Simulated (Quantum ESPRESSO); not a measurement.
# Bands by layer and vacuum level of the (110) face of bcc Ta (6-atom slab), part 5 of 5

How far below the vacuum do the levels of the (110) face of bcc Ta (6-atom slab) lie, and where along the normal do they sit? Spin–orbit coupling is left out of the bands unless a step names it.

Quantum ESPRESSO 7.5; DFT, PBEsol, plane waves, ultrasoft GBRV pseudopotentials, scalar-relativistic.

So far. Step 2 (The crystal that the slab is cut from): The run ends at a pressure of -4.35 GPa. Step 6 (Projected DOS and spectra): At the Fermi level the DOS is 7.93 states/eV a cell, and on the broadened curves Ta 5d holds 77 % of the total there.

**7. Bands by layer (continued)**

A(k,E), middle over k along the path and E. Zero: Fermi level.

Ten even steps from '0' (0.00 eV⁻¹) to '9' (2.87 eV⁻¹), each cell a mean:
```
112221122100014123321211222000
410212010100001365121010001000
211121011000100132312110111001
100101222001220211221102221002
000110574001210121110002661012
431235677313232312113245775132
122233436883435322335755347953
023555434762138432265765335741
446998423477578733465575324586
134563211124752211456432111236
136211000000001223322210000000
257310000021001454531120000220
653312000112431257673111000213
540120100211123211204111002111
300011213114554312000302122135
000020131123100121000011221131
000001011120000000000111111200
000001101100000000000011001100
000000121100000000000010210100
000001000100000000000001001000
000000101000000000000001011000
000000121000000000000000220000
```
Columns: k along the path (Å⁻¹) from 0 to 7.16 (not evenly spaced); rows upwards: E (eV) from -7.7 to 2.86.

Peaks of A(k,E) at the labelled points: for each region the eleven nearest the zero at most, each over 6 % of that point's highest, and the highest may be left out; weight and spread sum the levels within three half widths or 0.3 eV, so near peaks share levels. Peaks of the spectral function, the first 40 of 126 rows:

```csv
point,weight on,E (eV),A (1/eV),weight near the peak,rms spread of levels (eV)
"(½,0)",total,-3.28,6.12,4,0.177
"(½,0)",total,-3.1,7.98,3,0.093
"(½,0)",total,-2.42,4.256,1,0
"(½,0)",total,-1.4,4.496,2,0.136
"(½,0)",total,-1.14,4.749,3,0.209
"(½,0)",total,-0.9,4.552,2,0.121
"(½,0)",total,0.28,7.993,2,0.008
"(½,0)",total,1.9,7.737,4,0.117
"(½,0)",total,2.1,8.573,5,0.161
"(½,0)",total,2.28,5.739,3,0.096
"(½,0)",total,2.68,4.446,1,0
"(½,0)",top,-3.28,2.415,1.421,0.178
"(½,0)",top,-3.12,2.204,0.946,0.097
"(½,0)",top,-2.42,1.273,0.297,0
"(½,0)",top,-1.4,1.301,0.609,0.135
"(½,0)",top,-1.14,1.586,1.062,0.208
"(½,0)",top,-0.9,1.98,0.781,0.119
"(½,0)",top,0.28,2.334,0.582,0.008
"(½,0)",top,1.9,2.928,1.356,0.112
"(½,0)",top,2.08,2.783,1.773,0.166
"(½,0)",top,2.28,2.241,1.029,0.099
"(½,0)",top,2.68,2.028,0.467,0
"(½,0)",middle,-3.1,3.614,1.107,0.066
"(½,0)",middle,-2.42,1.709,0.405,0
"(½,0)",middle,-1.4,1.895,0.783,0.135
"(½,0)",middle,-1.14,1.577,0.876,0.176
"(½,0)",middle,-0.9,0.591,0.439,0.099
"(½,0)",middle,0.28,3.326,0.836,0.008
"(½,0)",middle,1.84,2.174,1.288,0.124
"(½,0)",middle,2.1,3.006,1.453,0.15
"(½,0)",middle,2.68,0.39,0.065,0
Γ,total,-1.56,5.544,2,0.058
Γ,total,-1.48,5.594,2,0.058
Γ,total,-0.98,4.536,1,0
Γ,total,-0.56,5.715,3,0.098
Γ,total,-0.4,7.175,3,0.098
Γ,total,0.26,10.91,4,0.141
Γ,total,0.56,9.016,4,0.2
Γ,total,0.84,5.635,4,0.199
Γ,total,1.04,5.41,3,0.191
```

States with weight above 0.08 nearest the zero at (½,0) of the zone, within the window kept, -7.7 to 2.9 eV (levels that the program groups as degenerate share a row):

```csv
E (eV),"weight, total","weight, top","weight, middle"
-1.40,1.00,0.28,0.44
-1.13,1.00,0.33,0.34
-0.89,1.00,0.45,0.09
0.27,1.00,0.30,0.39
0.29,1.00,0.28,0.44
1.83,1.00,0.29,0.41
1.91,1.00,0.45,0.10
2.06,1.00,0.30,0.39
2.13,1.00,0.31,0.39
2.29,1.00,0.42,0.17
```

States with weight above 0.08 nearest the zero at Γ of the zone, within the window kept, -7.7 to 2.9 eV (levels that the program groups as degenerate share a row):

```csv
E (eV),"weight, total","weight, top","weight, middle"
-0.98,1.00,0.20,0.60
-0.56,1.00,0.41,0.18
-0.41,1.00,0.47,0.07
-0.33,1.00,0.30,0.41
0.19,1.00,0.45,0.11
0.26,1.00,0.36,0.27
0.28,1.00,0.17,0.65
0.56,1.00,0.23,0.53
0.58,1.00,0.28,0.44
0.84,1.00,0.29,0.42
```

States with weight above 0.08 nearest the zero at (0,½) of the zone, within the window kept, -7.7 to 2.9 eV (levels that the program groups as degenerate share a row):

```csv
E (eV),"weight, total","weight, top","weight, middle"
-4.27,2.00,0.56,0.89
-3.88,2.00,0.86,0.28
-3.26,2.00,0.63,0.75
-1.54,2.00,0.46,1.08
-1.45,2.00,0.80,0.40
-1.34,2.00,0.75,0.51
-0.33,2.00,0.65,0.70
0.50,2.00,0.69,0.61
1.45,2.00,0.72,0.56
```

States with weight above 0.08 nearest the zero at (½,½) of the zone, within the window kept, -7.7 to 2.9 eV (levels that the program groups as degenerate share a row):

```csv
E (eV),"weight, total","weight, top","weight, middle"
-4.27,2.00,0.56,0.89
-3.88,2.00,0.86,0.28
-3.26,2.00,0.63,0.75
-1.54,2.00,0.46,1.08
-1.45,2.00,0.80,0.40
-1.34,2.00,0.75,0.51
-0.33,2.00,0.65,0.70
0.50,2.00,0.69,0.61
1.45,2.00,0.72,0.56
```

**8. Summary of results**

```json
{"work function": "4.80 eV", "states held at the top": "-1.47 eV at Γ (47 % on each face)", "Ta 5d centre of the filled part above −10 eV, from the plotted curve, layer 1": "-1.60 eV", "Ta 5d centre of the filled part above −10 eV, from the plotted curve, layer 3": "-1.71 eV", "Ta 5d centre of the filled part above −10 eV, from the plotted curve, middle": "-1.71 eV"}
```

In words: The Fermi level of the (110) face of bcc Ta (6-atom slab) lies 4.80 eV below the vacuum. 1 level of weight over 0.3 between −3.0 and 3.0 eV at the labelled points keeps to the outer layers (over 36 % in the top region, under 6 % in the middle), as surface states do (in so thin a slab a quantum-well level with a node in the middle can look the same); it lies at -1.47 eV (Γ). At 21.2 eV the valence spectrum has its highest listed peaks within 9.05 eV at 0.5 eV (Ta 5d), 1.3 eV (Ta 5d) and 2.9 eV (Ta 5d). At 1486.7 eV the valence spectrum has its highest listed peaks within 9.05 eV at 0.5 eV (Ta 5d), 1.3 eV (Ta 5d) and 2.9 eV (Ta 5d). The shell named is the one with most of the intensity, cross sections included, not always the one with most states there. Small or evenly spaced maxima in the DOS and spectra can be ripples of the k-mesh or the slab's few quantum-well levels. Spin–orbit coupling is left out, which matters for the heavy atoms here. The slab's own atoms span 11.5 Å, so bulk bands appear as a few quantum-well levels, and states of the two faces can mix.

Measured cost of this study's runs, whether or not they are used above (PBEsol, Ta, cutoff 544.2 eV), on shared hosts:

| program | run | atoms | k-mesh | hardware | wall time |
| --- | --- | --- | --- | --- | --- |
| Quantum ESPRESSO's pw.x | SCF | 1 | 10×10×10 | 4 MPI ranks of Arm Neoverse V2 | 1.9 s |
| Quantum ESPRESSO's pw.x | relaxation of atoms (stopped at its time limit) | 6 | 18×18×1 | 4 MPI ranks of Arm Neoverse V2 | 26 min |
| Quantum ESPRESSO's pw.x | SCF | 6 | 22×22×1 | 4 MPI ranks of Arm Neoverse V2 | 8.8 min |
| Quantum ESPRESSO's pp.x and average.x | post-processing | 6 | 22×22×1 | 1 thread of Arm Neoverse V2 | 2 s |
| Quantum ESPRESSO's projwfc.x | projections | 6 | 22×22×1 | 4 MPI ranks of Arm Neoverse V2 | 11 s |
| Quantum ESPRESSO's pw.x | bands at fixed density | 6 | – | 4 MPI ranks of Arm Neoverse V2 | 57 s |

Each time is that of one step. Some steps read the files of earlier runs, which need not all be listed here.

[Logs are printed without paths, hosts, clocks, repeated set-up lines and the standing remarks that a program may print on its own settings, such as how far it seeks lower states.]

[Hosts, paths, dates, database ids (printed as entryN), source tags and the programs' standing remarks are cut or masked in the printed files.]

[Maps of the electrostatic potential energy from the unnamed code leave out the sawtooth potential of an applied field or a dipole correction, so their vacuum need not be flat; work functions include it.]
